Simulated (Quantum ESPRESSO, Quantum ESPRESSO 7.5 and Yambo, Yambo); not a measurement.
# Sb (buckled honeycomb monolayer): one start, several treatments of the self-energy

Aim: compare treatments of exchange, screening and correlation for the gap of Sb (buckled honeycomb monolayer).

Main program and level: Quantum ESPRESSO 7.5 and Yambo 5.3.0; PBE and many-body steps on it, plane waves.

**What was measured.**

- Gap 2.21 eV: optical gap from PL emission peak; photoluminescence, 355 nm excitation; monolayer (antimonene on antimony oxide after hydrogen reduction) (“Ultrathin high-κ antimony oxide single crystals”, 2020, pmc:7237679).

## 1. Set-up

The cell holds 2 atoms: 2 Sb. Its edges and angles: a = 4.127 Å, b = 4.127 Å, c = 14.000 Å, α = 90.0°, β = 90.0°, γ = 120.0°. Vacuum lies along c.

The structure was relaxed with PBE. The runs that relaxed it are not among those shown. Spin-orbit coupling is left out unless a step names it.

## 2. Empty states on the mesh, 6×6×1 mesh, 289 bands

This step: Quantum ESPRESSO 7.5; DFT, PBE, plane waves, norm-conserving pseudopotentials.

The sums over transitions need many empty states on a uniform mesh; this step solves for them.

File pw.in:

```
&control
  calculation = 'nscf'
  prefix = 'x'
  outdir = 'o'
  pseudo_dir = 'pseudo'
/
&system
  ibrav = 0
  nat = 2
  ntyp = 1
  ecutwfc = 72.0
  nbnd = 289
  force_symmorphic = .true.
/
&electrons
  conv_thr = 1e-9
  electron_maxstep = 80
  diago_full_acc = .true.
  diago_thr_init = 5e-6
/
ATOMIC_SPECIES
  Sb 121.76 Sb.upf
CELL_PARAMETERS angstrom
  4.1271537147 -0.0000000002 0.0000000000
  -2.0635768572 3.5742199623 0.0000000000
  0.0000000000 0.0000000000 14.0000000000
ATOMIC_POSITIONS crystal
  Sb 0.3333333333 0.6666666667 0.4415839531
  Sb 0.6666666667 0.3333333333 0.5584160469
K_POINTS automatic
  6 6 1 0 0 0
```

Started as:

```bash
OMP_NUM_THREADS=1 mpirun -n 4 pw.x -nk 4 -in pw.in > pw.out
```

The program printed:

```text
Program PWSCF v.7.5 starts

     This program is part of the open-source Quantum ESPRESSO suite
     for quantum simulation of materials; please cite
         "P. Giannozzi et al., J. Phys.:Condens. Matter 21 395502 (2009);
         "P. Giannozzi et al., J. Phys.:Condens. Matter 29 465901 (2017);
         "P. Giannozzi et al., J. Chem. Phys. 152 154105 (2020);
     in publications or presentations arising from this work. More details at

     Atomic positions and unit cell read from directory:
     o/x.save/

     Message from routine setup:
[...]
69.3497

          k = 0.0000 0.3849 0.0000 ( 14386 PWs)   bands (ev):

[...]
24.1160  24.5064  24.9236  25.0071  25.1630  25.6502  25.6888  27.1246
     [... 25 further rows ...]
    67.8226  68.0398  68.0516  68.2246  68.2437  68.4360  68.4548  68.4598
    68.7694

          k =-0.0000-0.5774 0.0000 ( 14356 PWs)   bands (ev):

     [... further k-points ...]

     highest occupied, lowest unoccupied level (ev):    -0.5687    0.7370

     XML data file, pseudopotentials, collected wavefunctions

=------------------------------------------------------------------------------=
   JOB DONE.
=------------------------------------------------------------------------------=
```

Wall time 91 s (4 MPI ranks of Arm Neoverse V2, shared host); peak memory 1.6 GiB; 6.1 min of CPU time.

This step gave:

| Quantity | Value |
| --- | --- |
| gap | 1.306 eV |
| k of the valence top | 0, 0, 0 |
| k of the conduction bottom | 0, 0.3333, 0 |
| least direct gap | 1.560 eV |
| k points computed | 7 |
| lowest point of the top converged band, above the valence top | 68.9485 eV |

On this mesh the gap is 1.306 eV.

The density comes from a self-consistent run that is not shown.

## 3. Conversion and set-up

This step: Yambo 5.3.0; conversion and set-up on PBE, plane waves, norm-conserving pseudopotentials.

The states are converted to the many-body program's format and the q mesh is built.

Started as:

```bash
(cd o/x.save; p2y > p2y.log; mv SAVE ../..); yambo > setup.log
```

The program printed:

```text
 Yambo, version 5.3.0

 [02] CORE Variables Setup
 =========================

  [02.01] Unit cells
  ==================

  Cell kind             :  HCP
  Atoms in the cell     :  Sb
  number of Sb atoms    :  2

  List of atomic masses
  Mass of Sb    :  121.7600

  List of atomic coordinates    : [cc]
  Sb1       : -0.20099E-09   4.5029       11.683      order 1
  Sb2       :   3.89960   2.25143  14.77355  order 2

  Alat factors          :   7.79919   6.75430  26.45617 [a.u.]
  Direct lattice volume :   1393.66    [a.u.]
  Direct lattice vectors:  A[ 1 ]  A[ 2 ]  A[ 3 ]
[...]
BZ  Q-points                                      :   36

 K/Q-points units:
 rlu = crystal or reduced units; cc = cartesian coordinates; iku = interal k-units

 Q [1]          [rlu]:  0.000000  0.000000  0.000000
 Q [2]          [rlu]: -0.16529E-16  0.16667       0.0000
 Q [3]          [rlu]: -0.33057E-16  0.33333       0.0000
 Q [4]          [rlu]:  0.49586E-16 -0.50000       0.0000
 Q [5]          [rlu]:  0.166667  0.166667  0.000000
 Q [6]          [rlu]:  0.166667  0.333333  0.000000
 Q [7]          [rlu]:  0.333333  0.333333  0.000000

  [03.01] X indexes
  =================

   [03.01.01] Sigma indexes
   ========================

 [06] Game Over & Game summary
```

## 4. G0W0, Godby-Needs plasmon pole

Now the one-shot GW correction: screening in the RPA, then the self-energy of the levels asked for.

This step: G0W0 on PBE, plane waves, norm-conserving pseudopotentials.

File gw2.in:

```
HF_and_locXC
gw0
dyson
ppa
em1d
rim_cut
rim_w
RandQpts= 3000000
RandGvec= 100 RL
CUTGeo= "slab z"
RandGvecW= 9 RL
EXXRLvcs= 72 Ry
VXCRLvcs= 288 Ry
Chimod= "HARTREE"
% BndsRnXp
 1 | 142 |
%
NGsBlkXp= 9.5 Ry
% LongDrXp
 1 | 1 | 0 |
%
% GbndRnge
 1 | 142 |
%
DysSolver= "n"
ExtendOut
PPAPntXp= 27.21138 eV
% QPkrange
 1 | 1 | 14 | 17 |
 3 | 3 | 14 | 17 |
%
```

Started as:

```bash
OMP_NUM_THREADS=1 mpirun -n 4 yambo -F gw2.in -J gw2 -C gw2 > gw2.log
```

The program printed:

```text
 Yambo, version 5.3.0

 [02] CORE Variables Setup
 =========================

  [... cell, symmetries and grids as in the set-up ...]

  [02.05] Energies & Occupations
  ==============================

  [X] === General ===
  [X] Electronic Temperature                        :  0.000000  0.000000 [eV K]
  [X] Bosonic    Temperature                        :  0.000000  0.000000 [eV K]
  [X] Finite Temperature mode                       : no
  [X] El. density                                   :  0.14527E+24 [cm-3]
  [X] Fermi Level                                   : -0.568718 [eV]

  [X] === Gaps and Widths ===
  [X] Conduction Band Min                           :  1.305737 [eV]
  [X] Valence Band Max                              :  0.000000 [eV]
  [X] Filled Bands                                  :  15
  [X] Empty Bands                                   :   16  289
  [X] Direct Gap                                    :  1.559885 [eV]
  [X] Direct Gap localized at k                     :  1
  [X] Indirect Gap                                  :  1.305737 [eV]
  [X] Indirect Gap between kpts                     :  1  3
  [X] Last valence band width                       :  1.758542 [eV]
  [X] 1st conduction band width                     :  0.894916 [eV]

 [03] Transferred momenta grid and indexing
 ==========================================

 IBZ Q-points                                      :   7
 BZ  Q-points                                      :   36

 K/Q-points units:
 rlu = crystal or reduced units; cc = cartesian coordinates; iku = interal k-units

 Q [1]          [rlu]:  0.000000  0.000000  0.000000
 Q [2]          [rlu]: -0.16529E-16  0.16667       0.0000
 Q [3]          [rlu]: -0.33057E-16  0.33333       0.0000
 Q [4]          [rlu]:  0.49586E-16 -0.50000       0.0000
 Q [5]          [rlu]:  0.166667  0.166667  0.000000
 Q [6]          [rlu]:  0.166667  0.333333  0.000000
 Q [7]          [rlu]:  0.333333  0.333333  0.000000

 [04] Coloumb potential Random Integration (RIM)
 ===============================================

 Performing RIM of v_slab

  [04.01] RIM initialization
  ==========================

  * Diagonal components only detected *

  8 x (sBL volume)        :  0.039552 [a.u.]
  sBZ random points       :  3000000
  Points outside the sBZ  :  24000829
  RL volume               :  0.177985 [a.u.]
  Integrated volume       :  0.177979 [a.u.]

  [04.02] RIM integrals
  =====================

  Gamma point sphere radius             :  0.036404 [a.u.]
  Points outside the sphere             :  2398884
  [Int_sBZ(q=0) 1/q^2]*(Vol_sBZ)^(-1/3) =:  7.385834
                                 should be <:  7.795600

  Summary of Coulomb integrals for non-metallic bands |Q|[au] RIM/Bare

  Q [1] 0.100000E-4 0.947436 * Q [2] 0.155042 0.954387
  Q [5] 0.268540 1.010257 * Q [3] 0.310083 1.014493
  Q [6] 0.410202 1.014737 * Q [4] 0.465125 1.013090
  Q [7] 0.537080 1.010659
  Non-periodic chartesian directions : none
  Optical renormalization            :  26.45617 [au]
  Polarizability dimension           : length

 [05] Coloumb potential CutOffslab
 =================================

 Cut directionsZ
 Slab Cutoff:Z
 Symmetry test passed : yes

 [WARNING] [Xp] User bands 1-142 break level degeneracy

 [06] Dipoles
 ============

  [06.01] Setup: observables and procedures
  =========================================

 [07] Dynamic Dielectric Matrix (PPA)
 ====================================

 [WR./gw2//ndb.pp]---------------------------------------------------------------
  Brillouin Zone Q/K grids (IBZ/BZ)                :    7   36    7   36
  RL vectors                                       :  17175 [WF]
  Coulomb cutoff potential                         : slab z
  Electronic Temperature                           :  0.000000 [K]
  Bosonic    Temperature                           :  0.000000 [K]
  PPA    diel. fun.  energies                      : Perdew, Burke & Ernzerhof(X)+Perdew, Burke & Ernzerhof(C)
[...]
Field direction                                  :  0.707107E-5  0.707107E-5   0.00000
  BZ energy Double Grid                            : no
  BZ energy DbGd points                            : 0
  BZ Q point size factor                           : -1.000000
  X Optical Averaged directions                    : none

 [08] Local Exchange-Correlation + Non-Local Fock
 ================================================

 [VXC] Plane waves :  115007
 [EXS] Plane waves :  14423

 QP @ state[ 1 ] K range:  1  1
 QP @ state[ 1 ] b range:  14  17
 QP @ state[ 2 ] K range:  3  3
 QP @ state[ 2 ] b range:  14  17

 [xc] Functional : Perdew, Burke & Ernzerhof(X)+Perdew, Burke & Ernzerhof(C)
 [xc] LIBXC used to calculate xc functional
  PP Number of Atomic Species                      :  1
  NLCC RL compoments                               :  115007
  PP Number of Atomic Species                      :  1
  NLCC RL compoments                               :  115007

 [xc] E_xc :  -18.09053 [Ha]
      E_xc :  -36.18105 [Ry]

  Local XC kind (lXC) : Perdew, Burke & Ernzerhof(X)+Perdew, Burke & Ernzerhof(C)
  Non-Local XC kind (nlXC) : Hartree-Fock

  Corrections @ K [1] :  [eV]
 <14|nlXC|14> = -13.53294 -0.63221E-17 <14|lXC|14> = -11.71994  0.000000
 <15|nlXC|15> = -13.53295  0.28943E-17 <15|lXC|15> = -11.71994 -0.47204E-16
 <16|nlXC|16> = -7.634906 -0.32175E-17 <16|lXC|16> = -10.57961 -0.47204E-16
 <17|nlXC|17> = -7.909748  0.12661E-17 <17|lXC|17> = -11.01827  0.23602E-16

  Corrections @ K [3] :  [eV]
 <14|nlXC|14> = -13.55212  0.11218E-17 <14|lXC|14> = -11.18720  0.94408E-16
 <15|nlXC|15> = -12.85635  0.75316E-17 <15|lXC|15> = -10.53807 -0.94408E-16
 <16|nlXC|16> = -6.646102 -0.56492E-18 <16|lXC|16> = -9.268133 -0.35403E-16
 <17|nlXC|17> = -5.839611  0.40442E-17 <17|lXC|17> = -9.244538  0.000000

 [09] Dyson equation: Newton solver
 ==================================

  [09.01] RIM-W interpolation
  ===========================

  [WARNING] RIM-W works only for 2D semiconductors with slab cutoff
  Found compatible q grid: 2D
  q_min[ 1 ]:  0.16667      0.18706E-11   0.0000     [rlu]
   0.166667  0.083333  0.000000 [iku]
  q_min[ 2 ]:  0.16529E-16  0.16667       0.0000     [rlu]
   0.93261E-11  0.16667       0.0000     [iku]
  G-vectors :  13
  G-vectors loaded:  139
  Number of interpolated frequencies:  2

  Evaluating coefficients q = 0
  Evaluating coefficients q = 0

  [09.02] RIM-W integrals
  =======================

  8 x (sBL volume)        :  0.039552 [a.u.]
  sBZ random points       :  3000000
  Points outside the sBZ  :  24000829
  RL volume               :  0.177985 [a.u.]
  Integrated volume       :  0.177979 [a.u.]

  [09.03] RIM integrals
  =====================

  Comparison between head Wc = W - v averages: < Wc > [au] RIM-W/RIM

   < -Wc [Q = 1] > 0.347057E-1 0.535006E-4 * < -Wc [Q = 2] > 0.005619 0.005466
   < -Wc [Q = 3] > 0.001112 0.001091 * < -Wc [Q = 4] > 0.380810E-3 0.376644E-3
   < -Wc [Q = 5] > 0.001609 0.001578 * < -Wc [Q = 6] > 0.544067E-3 0.538844E-3
   < -Wc [Q = 7] > 0.256595E-3 0.254971E-3

  Comparison between head Wc = W - v averages: < Wc > [au] RIM-W/RIM

   < -Wc [G = 1,G`=0] > 0.347057E-1 0.535006E-4 * < -Wc [G = 2,G`=0] >-0.001569 0.000000
   < -Wc [G = 3,G`=0] >-0.001569 0.000000 * < -Wc [G = 4,G`=0] > 0.190847E-4  0.00000
   < -Wc [G = 5,G`=0] > 0.190990E-4  0.00000 * < -Wc [G = 6,G`=0] > 0.701657E-4  0.00000
   < -Wc [G = 7,G`=0] > 0.701484E-4  0.00000 * < -Wc [G = 8,G`=0] >-0.456547E-5  0.00000
   < -Wc [G = 9,G`=0] >-0.493536E-5  0.00000 * < -Wc [G = 10,G`=0] >-0.463239E-5  0.00000
   < -Wc [G = 11,G`=0] >-0.473442E-5  0.00000 * < -Wc [G = 12,G`=0] >-0.507526E-5  0.00000
   < -Wc [G = 13,G`=0] >-0.480979E-5  0.00000

 [10] G0W0 (W PPA)
 =================

 [  GW  ] Bands range     :    1  142
 [GW/PPA] G damping       :  0.100000 [eV]

 QP @ state[ 1 ] K range:  1  1
 QP @ state[ 1 ] b range:  14  17
 QP @ state[ 2 ] K range:  3  3
 QP @ state[ 2 ] b range:  14  17

  Sc/G bands                                       :    1  142
  Sc/G damping                                     :  0.100000 ev
  Sc bands terminator                              : no
  Sx RL components                                 :  14423

  QP @ state[ 1 ] K range                          :  1  1
  QP @ state[ 1 ] b range                          :  14  17
  QP @ state[ 2 ] K range                          :  3  3
  QP @ state[ 2 ] b range                          :  14  17
  GF energies kind                                 : Perdew, Burke & Ernzerhof(X)+Perdew, Burke & Ernzerhof(C)
  GF WF`s kind                                     : Perdew, Burke & Ernzerhof(X)+Perdew, Burke & Ernzerhof(C)
  Xs energies kind                                 : Perdew, Burke & Ernzerhof(X)+Perdew, Burke & Ernzerhof(C)
  Xs WF`s kind                                     : Perdew, Burke & Ernzerhof(X)+Perdew, Burke & Ernzerhof(C)

 [14] Game Over & Game summary
```

Numbers from this step:

```
G0W0 gap on the points computed              : 2.325 eV
starting gap on the mesh                     : 1.306 eV
k of the valence top                         : 0, 0, 0
k of the conduction bottom                   : 0, 0.3333, 0
least direct G0W0 gap on the computed points : 2.691 eV
Z at the valence top                         : 0.7341
Z at the conduction bottom                   : 0.7396
```

The gap on the mesh goes from 1.31 eV to 2.33 eV, a correction of +1.02 eV.

(Continued in part 2 of 2.)

[Paths, hosts, dates, memory and timing lines, banners, echoed tables and standing remarks are left out of the program output.]

[Logs are printed without paths, hosts, clocks, repeated set-up lines and the standing remarks that a program may print on its own settings, such as how far it seeks lower states.]

[Runs of the session that timed out or met a known fault of the program may be left out.]

[Hosts, paths, dates, database ids (printed as entryN), source tags and the programs' standing remarks are cut or masked in the printed files.]
